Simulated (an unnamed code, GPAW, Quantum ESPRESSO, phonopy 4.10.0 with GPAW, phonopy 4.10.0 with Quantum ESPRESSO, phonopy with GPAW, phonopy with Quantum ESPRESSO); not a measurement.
# Cl (Cmce): modes at Γ in several programs

Aim: the zone-centre modes of Cl (Cmce) from the forces on displaced atoms, in more than one program.

Main program and level: GPAW 26.7.0; DFT LDA, scalar-relativistic, plane waves, GPAW PAW setups (first level).

This is a report of a sequence of runs, with most program output left out.

### 1. Set-up

Symmetry: Cmce, No. 64, orthorhombic system. The conventional cell has a = 6.290 Å, b = 4.500 Å, c = 8.210 Å, α = 90.00°, β = 90.00°, γ = 90.00°. Cl has 1 Cl at 2.02 Å nearest.

### 2. A first look

A cheap run with smearing and empty bands tells whether the crystal has a gap, which sets the smearing width and the k meshes later on.

This step: DFT LDA, scalar-relativistic, plane waves, PAW (unnamed code).

input.yaml

```yaml
crystal:
  lattice:
    - [3.145, -2.25, 0.0]
    - [3.145, 2.25, 0.0]
    - [0.0, 0.0, 8.21]
  atoms:
    - { symbol: Cl, position: [0.87, 0.13, 0.1] }
    - { symbol: Cl, position: [0.63, 0.37, 0.6] }
    - { symbol: Cl, position: [0.13, 0.87, 0.9] }
    - { symbol: Cl, position: [0.37, 0.63, 0.4] }
kpoints:
  mp_grid: { grid: [6, 6, 2] }
hamiltonian:
  xc: lda
scf:
  occupations: { method: gaussian, width: 0.1 }
output:
  forces: true
  stress: true
  eigenvalues: true
```

On the command line:

```bash
dft run input.yaml --threads 2 --pin off --max-ram 5120MiB --backend cpu --events-out ev --progress --plain --runs-dir out
```

It took 1.5 s on 2 threads of Intel Xeon 6975P-C (Granite Rapids), shared host; peak memory 0.39 GiB.

Worked out from the results:

```yaml
pressure: -2.398 GPa
gap_on_the_k_mesh: 2.333 eV
volume_per_atom: 29.05 Å³
```

A gap of 2.3 eV opens on this mesh, so the crystal is taken as an insulator; the start stands at -2.4 GPa.

### 3. The level's own cell, GPAW LDA

A level has its own equilibrium cell, which is sought here; levels that aren't relaxed below take the first one's cell. Plane waves don't move with the atoms and converge with the cutoff; the PAW setups add fixed atomic parts.

This step: DFT LDA, scalar-relativistic, plane waves, GPAW PAW setups (GPAW 26.7.0).

relax.py

```python
import os
import numpy as np
from ase.io import read, write
from gpaw import GPAW, PW, FermiDirac
from ase.constraints import FixSymmetry
from ase.optimize import BFGS
from ase.filters import FrechetCellFilter

def calculator(label):
    return GPAW(mode=PW(650), xc='LDA', kpts={'size': (6, 6, 4), 'gamma': True}, occupations=FermiDirac(0.01),
                convergence={'forces': 1e-4, 'density': 1e-7}, maxiter=200, txt=label + '.txt')

atoms = read('POSCAR')
atoms.set_constraint(FixSymmetry(atoms, symprec=1e-3))
atoms.calc = calculator('relax')
opt = BFGS(FrechetCellFilter(atoms), trajectory='relax.traj')
if not opt.run(fmax=0.002, steps=80):
    raise RuntimeError('relaxation not converged')
print('cell', atoms.cell.cellpar().round(4), 'volume per atom', round(atoms.get_volume() / len(atoms), 4))
```

POSCAR

```
Cl
 1.0000000000000000
     3.1450000000000000   -2.2500000000000000    0.0000000000000000
     3.1450000000000000    2.2500000000000000    0.0000000000000000
     0.0000000000000000    0.0000000000000000    8.2100000000000009
 Cl 
   4
Direct
  0.8700000000000001  0.1300000000000000  0.1000000000000000
  0.6300000000000000  0.3700000000000000  0.6000000000000000
  0.1300000000000001  0.8700000000000000  0.9000000000000000
  0.3700000000000001  0.6300000000000000  0.4000000000000001
```

On the command line:

```bash
mpirun -n 2 gpaw python relax.py
```

Step by step (22 of 30):

| step | energy less that of the first step (eV) | largest force (eV/Å) | volume (Å³) |
| --- | --- | --- | --- |
| 1 | 0.0000 | 0.1371 | 116.19 |
| 2 | -0.0087 | 0.1054 | 115.66 |
| 4 | -0.0884 | 0.9559 | 107.44 |
| 5 | -0.1800 | 1.3495 | 94.70 |
| 7 | -0.2842 | 0.1574 | 93.79 |
| 8 | -0.2865 | 0.1890 | 91.29 |
| 9 | -0.2898 | 0.1700 | 91.91 |
| 11 | -0.3071 | 0.1767 | 91.93 |
| 12 | -0.3184 | 0.1696 | 90.35 |
| 13 | -0.3241 | 0.1078 | 88.44 |
| 15 | -0.3260 | 0.0246 | 87.51 |
| 16 | -0.3266 | 0.0248 | 87.53 |
| 18 | -0.3322 | 0.0875 | 87.97 |
| 19 | -0.3385 | 0.0923 | 88.71 |
| 20 | -0.3434 | 0.0551 | 89.61 |
| 22 | -0.3450 | 0.0087 | 89.73 |
| 23 | -0.3450 | 0.0150 | 89.61 |
| 24 | -0.3450 | 0.0209 | 89.51 |
| 26 | -0.3452 | 0.0417 | 89.01 |
| 27 | -0.3455 | 0.0386 | 88.78 |
| 29 | -0.3459 | 0.0029 | 88.91 |
| 30 | -0.3459 | 0.0001 | 88.95 |

| cell as run | before | after | change |
| --- | --- | --- | --- |
| a (Å) | 3.867 | 3.597 | -7.0 % |
| b (Å) | 3.867 | 3.597 | -7.0 % |
| c (Å) | 8.210 | 7.784 | -5.2 % |
| γ (°) | 71.16 | 62.04 | -12.8 % |
| volume (Å³/atom) | 29.05 | 22.24 | -23.4 % |

The atoms that moved most (Å, as changes of fractional coordinates times the final cell):

| atom | dx | dy | dz | length |
| --- | --- | --- | --- | --- |
| Cl2 | 0.000 | -0.032 | 0.108 | 0.112 |
| Cl3 | 0.000 | -0.032 | -0.108 | 0.112 |
| Cl4 | 0.000 | 0.032 | -0.108 | 0.112 |
| Cl1 | 0.000 | 0.032 | 0.108 | 0.112 |

Final coordinates:

```cif
data_structure
_symmetry_space_group_name_H-M 'P 1'
_symmetry_Int_Tables_number 1
_cell_length_a 3.5970
_cell_length_b 3.5970
_cell_length_c 7.7836
_cell_angle_alpha 90.000
_cell_angle_beta 90.000
_cell_angle_gamma 62.044
_cell_volume 88.95
loop_
_atom_site_label
_atom_site_type_symbol
_atom_site_fract_x
_atom_site_fract_y
_atom_site_fract_z
_atom_site_occupancy
Cl1 Cl 0.86135 0.13865 0.11383 1
Cl2 Cl 0.63865 0.36135 0.61383 1
Cl3 Cl 0.13865 0.86135 0.88617 1
Cl4 Cl 0.36135 0.63865 0.38617 1
```

Numbers from this step:

| Property | Result |
| --- | --- |
| volume per atom | 22.24 Å³ |

The cutoff is raised for this step, since the stress converges more slowly than the forces and a low one would shrink the cell.

### 4. Displaced cells, GPAW LDA (own cell)

At the zone centre all cells move alike, so single atoms of the unit cell are moved, by 0.02 Å along the few directions that symmetry leaves unlike.

forces.py

```python
import os
import numpy as np
from ase.io import read, write
from gpaw import GPAW, PW, FermiDirac
from glob import glob
from ase.parallel import parprint, world

def calculator(label):
    return GPAW(mode=PW(400), xc='LDA', kpts={'size': (6, 6, 4), 'gamma': True}, occupations=FermiDirac(0.01),
                convergence={'forces': 1e-4, 'density': 1e-7}, maxiter=200, txt=label + '.txt')

forces = []
for name in sorted(glob('POSCAR-*')):
    atoms = read(name, format='vasp')
    atoms.calc = calculator(name.replace('POSCAR', 'disp'))
    forces.append(atoms.get_forces())
    parprint(name, 'energy', round(atoms.get_potential_energy(), 6), 'eV  largest force', round(float(abs(forces[-1]).max()), 5), 'eV/A', flush=True)
if world.rank == 0:
    np.save('forces.npy', np.array(forces))
```

POSCAR

```
Cl
 1.0000000000000000
     3.0824900000000000   -1.8537436000000005    0.0000000000000000
     3.0824900000000000    1.8537436000000005    0.0000000000000000
     0.0000000000000000    0.0000000000000000    7.7835688000000003
 Cl 
   4
Direct
  0.8613537000000000  0.1386463000000000  0.1138283000000000
  0.6386463000000000  0.3613536999999999  0.6138283000000000
  0.1386463000000001  0.8613536999999999  0.8861717000000000
  0.3613537000000001  0.6386462999999999  0.3861717000000000
```

displace.py

```python
import phonopy
from phonopy.interface.calculator import read_crystal_structure, write_supercells_with_displacements

cell, info = read_crystal_structure('POSCAR', interface_mode='vasp')
ph = phonopy.Phonopy(cell, supercell_matrix=[1, 1, 1], primitive_matrix='P')
ph.generate_displacements(distance=0.02)
write_supercells_with_displacements('vasp', ph.supercell, ph.supercells_with_displacements)
ph.save('phonopy_disp.yaml')
print(len(ph.supercells_with_displacements), 'displaced supercells of', len(ph.supercell), 'atoms')
```

On the command line:

```bash
python displace.py
mpirun -n 2 gpaw python forces.py
```

Numbers from this step:

| Item | Value |
| --- | --- |
| net force left over, by displaced cell | 0, 0, 1.00e-4, 1.70e-4 eV/Å |

The largest force components lie between 0.046 and 0.22 eV/Å. The forces are taken at 400 eV, well under the cutoff of the relaxation, so they carry a larger basis error.

### 5. From forces to phonons, GPAW LDA (own cell)

Forces over shifts give the constants, symmetry fills in the rest, and the drift of the forces is removed so that the acoustic modes vanish at Γ.

phonons.py

```python
import numpy as np
import phonopy

ph = phonopy.load('phonopy_disp.yaml', produce_fc=False, is_nac=False)
f = np.load('forces.npy')
ph.forces = f - f.mean(axis=1, keepdims=True)
ph.produce_force_constants()
ph.symmetrize_force_constants()
ph.run_qpoints([[0, 0, 0]])
print('THz', np.round(ph.qpoints.frequencies[0], 3))
ph.set_irreps([0, 0, 0], degeneracy_tolerance=0.05)
ph.show_irreps()
```

On the command line:

```bash
python phonons.py
```

Worked out from the results:

```yaml
highest_optical_zone_centre_mode_no_lo_to_term: 449.9 cm⁻¹
lowest_optical_zone_centre_mode: 28.12 cm⁻¹
```

No LO-TO term; unit eigenvectors of the mass-weighted matrix. Modes at Γ:

| mode | frequency (cm⁻¹) |
| --- | --- |
| 1 | 0.0 |
| 2 | 0.0 |
| 3 | 0.0 |
| 4 | 28.1 |
| 5 | 65.0 |
| 6 | 91.5 |
| 7 | 141.6 |
| 8 | 149.8 |
| 9 | 181.4 |
| 10 | 207.9 |
| 11 | 419.8 |
| 12 | 449.9 |

Displacements in mode 4 (28.1 cm⁻¹), the largest set to 1:
```
Cl1  0.00  1.00  0.00
Cl2  0.00 -1.00  0.00
Cl3  0.00  1.00  0.00
Cl4  0.00 -1.00  0.00
```

Displacements in mode 5 (65.0 cm⁻¹), the largest set to 1:
```
Cl1  1.00  0.00  0.00
Cl2 -1.00  0.00  0.00
Cl3  1.00  0.00  0.00
Cl4 -1.00  0.00  0.00
```

The lowest optical mode at Γ lies at 28 cm⁻¹.

### 6. Relaxing the cell, Quantum ESPRESSO LDA

A level has its own equilibrium cell, which is sought here; levels that aren't relaxed below take the first one's cell. Plane waves with GBRV ultrasoft potentials: the basis doesn't move with the atoms and converges with the cutoff.

This step: DFT LDA, plane waves, GBRV ultrasoft pseudopotentials (Quantum ESPRESSO 7.5).

relax.py

```python
import os
import numpy as np
from ase.io import read, write
from ase.calculators.espresso import Espresso, EspressoProfile
from ase.constraints import FixSymmetry
from ase.optimize import BFGS
from ase.filters import FrechetCellFilter

def calculator(label):
    return Espresso(profile=EspressoProfile(command='mpirun -n 2 pw.x -nk 2', pseudo_dir=os.path.abspath('pseudo')), directory=label,
                    pseudopotentials={'Cl': 'Cl.upf'}, kpts=(8, 8, 4),
                    input_data=dict(ecutwfc=54.0, ecutrho=324.0, occupations='smearing', smearing='gaussian', degauss=0.002, conv_thr=1e-10,
                                    mixing_beta=0.7, electron_maxstep=200, tprnfor=True, tstress=True))

atoms = read('POSCAR')
atoms.set_constraint(FixSymmetry(atoms, symprec=1e-3))
atoms.calc = calculator('relax')
opt = BFGS(FrechetCellFilter(atoms), trajectory='relax.traj')
if not opt.run(fmax=0.002, steps=80):
    raise RuntimeError('relaxation not converged')
print('cell', atoms.cell.cellpar().round(4), 'volume per atom', round(atoms.get_volume() / len(atoms), 4))
```

POSCAR is that of step 4.

On the command line:

```bash
python relax.py
```

Relaxation path:

| step | energy less that of the first step (eV) | largest force (eV/Å) | volume (Å³) |
| --- | --- | --- | --- |
| 1 | 0.0000 | 0.0527 | 88.95 |
| 2 | -0.0001 | 0.0340 | 88.95 |
| 3 | -0.0002 | 0.0013 | 88.94 |
| 4 | -0.0003 | 0.0009 | 88.95 |
| 5 | -0.0004 | 0.0051 | 89.18 |
| 6 | -0.0004 | 0.0048 | 89.19 |
| 7 | -0.0004 | 0.0039 | 89.24 |
| 8 | -0.0004 | 0.0025 | 89.25 |
| 9 | -0.0004 | 0.0006 | 89.25 |

| conventional cell, symmetrised | before | after | change |
| --- | --- | --- | --- |
| a (Å) | 6.165 | 6.169 | +0.1 % |
| b (Å) | 3.707 | 3.713 | +0.1 % |
| c (Å) | 7.784 | 7.794 | +0.1 % |
| volume (Å³/atom) | 22.24 | 22.31 | +0.3 % |

Final coordinates:

```xyz
4
Lattice="3.0844 -1.8564 0.0000 3.0844 1.8564 0.0000 0.0000 0.0000 7.7936" Properties=species:S:1:pos:R:3 pbc="T T T"
Cl    3.0844   -1.3447    0.8845
Cl    3.0844   -0.5117    4.7813
Cl    3.0844    1.3447    6.9091
Cl    3.0844    0.5117    3.0123
```

Worked out from the results:

| Item | Value |
| --- | --- |
| volume per atom | 22.31 Å³ |

Its volume is 0.3 % above that of the first level. The cutoff is raised for this step, since the stress converges more slowly than the forces and a low one would shrink the cell.

### 7. Displaced cells, Quantum ESPRESSO LDA (own cell)

forces.py

```python
import os
import numpy as np
from ase.io import read, write
from ase.calculators.espresso import Espresso, EspressoProfile
from glob import glob

def calculator(label):
    return Espresso(profile=EspressoProfile(command='mpirun -n 2 pw.x -nk 2', pseudo_dir=os.path.abspath('pseudo')), directory=label,
                    pseudopotentials={'Cl': 'Cl.upf'}, kpts=(8, 8, 4),
                    input_data=dict(ecutwfc=40.0, ecutrho=240.0, occupations='smearing', smearing='gaussian', degauss=0.002, conv_thr=1e-10,
                                    mixing_beta=0.7, electron_maxstep=200, tprnfor=True, tstress=False))

forces = []
for name in sorted(glob('POSCAR-*')):
    atoms = read(name, format='vasp')
    atoms.calc = calculator(name.replace('POSCAR', 'disp'))
    forces.append(atoms.get_forces())
    print(name, 'energy', round(atoms.get_potential_energy(), 6), 'eV  largest force', round(float(abs(forces[-1]).max()), 5), 'eV/A', flush=True)
np.save('forces.npy', np.array(forces))
```

POSCAR

```
Cl
 1.0000000000000000
     3.0844289999999992   -1.8563866999999992    0.0000000000000000
     3.0844289999999996    1.8563867000000001    0.0000000000000000
     0.0000000000000000    0.0000000000000000    7.7935777999999987
 Cl 
   4
Direct
  0.8621758000000000  0.1378242000000000  0.1134881000000000
  0.6378242000000001  0.3621758000000000  0.6134880999999999
  0.1378241999999999  0.8621758000000000  0.8865118999999999
  0.3621757999999999  0.6378242000000000  0.3865119000000000
```

displace.py is that of step 4.

On the command line:

```bash
python displace.py
python forces.py
```

The largest force components lie between 0.049 and 0.23 eV/Å. The forces are taken at 40 Ry, well under the cutoff of the relaxation, so they carry a larger basis error.

### 8. From forces to phonons, Quantum ESPRESSO LDA (own cell)

phonons.py is that of step 5.

On the command line:

```bash
python phonons.py
```

Numbers from this step:

- highest optical zone-centre mode (no LO-TO term): 452.8 cm⁻¹
- lowest optical zone-centre mode: 30.86 cm⁻¹

No LO-TO term; unit eigenvectors of the mass-weighted matrix. Modes at Γ:

| mode | frequency (cm⁻¹) |
| --- | --- |
| 1 | 0.0 |
| 2 | 0.0 |
| 3 | 0.0 |
| 4 | 30.9 |
| 5 | 64.6 |
| 6 | 90.7 |
| 7 | 140.0 |
| 8 | 147.1 |
| 9 | 179.5 |
| 10 | 206.1 |
| 11 | 423.6 |
| 12 | 452.8 |

The highest optical mode goes from 449.9 cm⁻¹ in the first level to 452.8 cm⁻¹, in a cell 0.3 % larger.

### 9. The two compared: GPAW LDA 400 (own cell) and Quantum ESPRESSO LDA GBRV ultrasoft 40 (own cell)

Modes are matched by rank at each shared wavevector, so modes of unlike symmetry can be paired where their order differs.

Worked out from the results:

- root-mean-square difference: 2.3 cm⁻¹
- largest difference: 3.79 cm⁻¹

Mode numbers are those of the first run; the acoustic modes at Γ are left out. Frequencies side by side, by row:

| q (reciprocal lattice) | mode | GPAW LDA 400 (own cell) (cm⁻¹) | Quantum ESPRESSO LDA GBRV ultrasoft 40 (own cell) (cm⁻¹) |
| --- | --- | --- | --- |
| 0 0 0 | 4 | 28.12 | 30.86 |
| 0 0 0 | 5 | 65.02 | 64.56 |
| 0 0 0 | 6 | 91.52 | 90.73 |
| 0 0 0 | 7 | 141.6 | 140 |
| 0 0 0 | 8 | 149.8 | 147.1 |
| 0 0 0 | 9 | 181.4 | 179.5 |
| 0 0 0 | 10 | 207.9 | 206.1 |
| 0 0 0 | 11 | 419.8 | 423.6 |
| 0 0 0 | 12 | 449.9 | 452.8 |

The largest difference on the solved modes is 3.8 cm⁻¹, 0.84 % of the first level's highest frequency, between 420 and 424 cm⁻¹ as paired by rank.

### 10. Atoms to rest in the given cell, GPAW LDA dzp

The cell is kept, and the atoms are brought to rest at this level, so that the force constants belong to its own geometry. Atomic orbitals (dzp) on a grid make a smaller and less complete basis than plane waves.

This step: DFT LDA, scalar-relativistic, numerical atomic orbitals (dzp), GPAW PAW setups (GPAW 26.7.0).

relax.py

```python
import os
import numpy as np
from ase.io import read, write
from gpaw import GPAW, FermiDirac
from ase.constraints import FixSymmetry
from ase.optimize import BFGS

def calculator(label):
    return GPAW(mode='lcao', basis='dzp', h=0.14, xc='LDA', kpts={'size': (8, 8, 4), 'gamma': True},
                occupations=FermiDirac(0.01), convergence={'density': 1e-7}, maxiter=200, txt=label + '.txt')

atoms = read('POSCAR')
atoms.set_constraint(FixSymmetry(atoms, symprec=1e-3))
atoms.calc = calculator('relax')
opt = BFGS(atoms, trajectory='relax.traj')
if not opt.run(fmax=0.002, steps=80):
    raise RuntimeError('relaxation not converged')
print('cell', atoms.cell.cellpar().round(4), 'volume per atom', round(atoms.get_volume() / len(atoms), 4))
```

POSCAR

```
Cl
 1.0000000000000000
     3.0824900000000000   -1.8537436000000005    0.0000000000000000
     3.0824900000000000    1.8537436000000005    0.0000000000000000
     0.0000000000000000    0.0000000000000000    7.7835688000000003
 Cl 
   4
Direct
  0.8613537000000000  0.1386463000000000  0.1138283000000000
  0.6386463000000000  0.3613536999999999  0.6138283000000000
  0.1386463000000001  0.8613536999999999  0.8861717000000000
  0.3613537000000001  0.6386462999999999  0.3861717000000000
```

On the command line:

```bash
mpirun -n 2 gpaw python relax.py
```

Relaxation path:

| step | energy less that of the first step (eV) | largest force (eV/Å) |
| --- | --- | --- |
| 1 | 0.0000 | 0.5027 |
| 2 | -0.0119 | 0.3266 |
| 3 | -0.0215 | 0.0657 |
| 4 | -0.0219 | 0.0509 |
| 5 | -0.0222 | 0.0513 |
| 6 | -0.0226 | 0.0527 |
| 7 | -0.0229 | 0.0392 |
| 8 | -0.0231 | 0.0120 |
| 9 | -0.0231 | 0.0001 |

The atoms that moved most (Å):

| atom | dx | dy | dz | length |
| --- | --- | --- | --- | --- |
| Cl4 | 0.000 | 0.022 | -0.014 | 0.026 |
| Cl1 | 0.000 | 0.022 | 0.014 | 0.026 |
| Cl2 | 0.000 | -0.022 | 0.014 | 0.026 |
| Cl3 | 0.000 | -0.022 | -0.014 | 0.026 |

The relaxed structure:

```xyz
4
Lattice="3.0825 -1.8537 0.0000 3.0825 1.8537 0.0000 0.0000 0.0000 7.7836" Properties=species:S:1:pos:R:3 pbc="T T T"
Cl    3.0825   -1.3173    0.9000
Cl    3.0825   -0.5365    4.7917
Cl    3.0825    1.3173    6.8836
Cl    3.0825    0.5365    2.9918
```

Worked out from the results:

```yaml
volume_per_atom: 22.24 Å³
```

The free energy falls by 5.8 meV an atom, and the optimiser's largest gradient ends at 1.4e-4 eV/Å.

(Part 1 of 2 ends here.)

[Host names and launcher messages were left out of these logs when they were recorded.]

[Logs are printed without paths, hosts, clocks, repeated set-up lines and the standing remarks that a program may print on its own settings, such as how far it seeks lower states.]

[Hosts, paths, dates, database ids (printed as entryN), source tags and the programs' standing remarks are cut or masked in the printed files.]
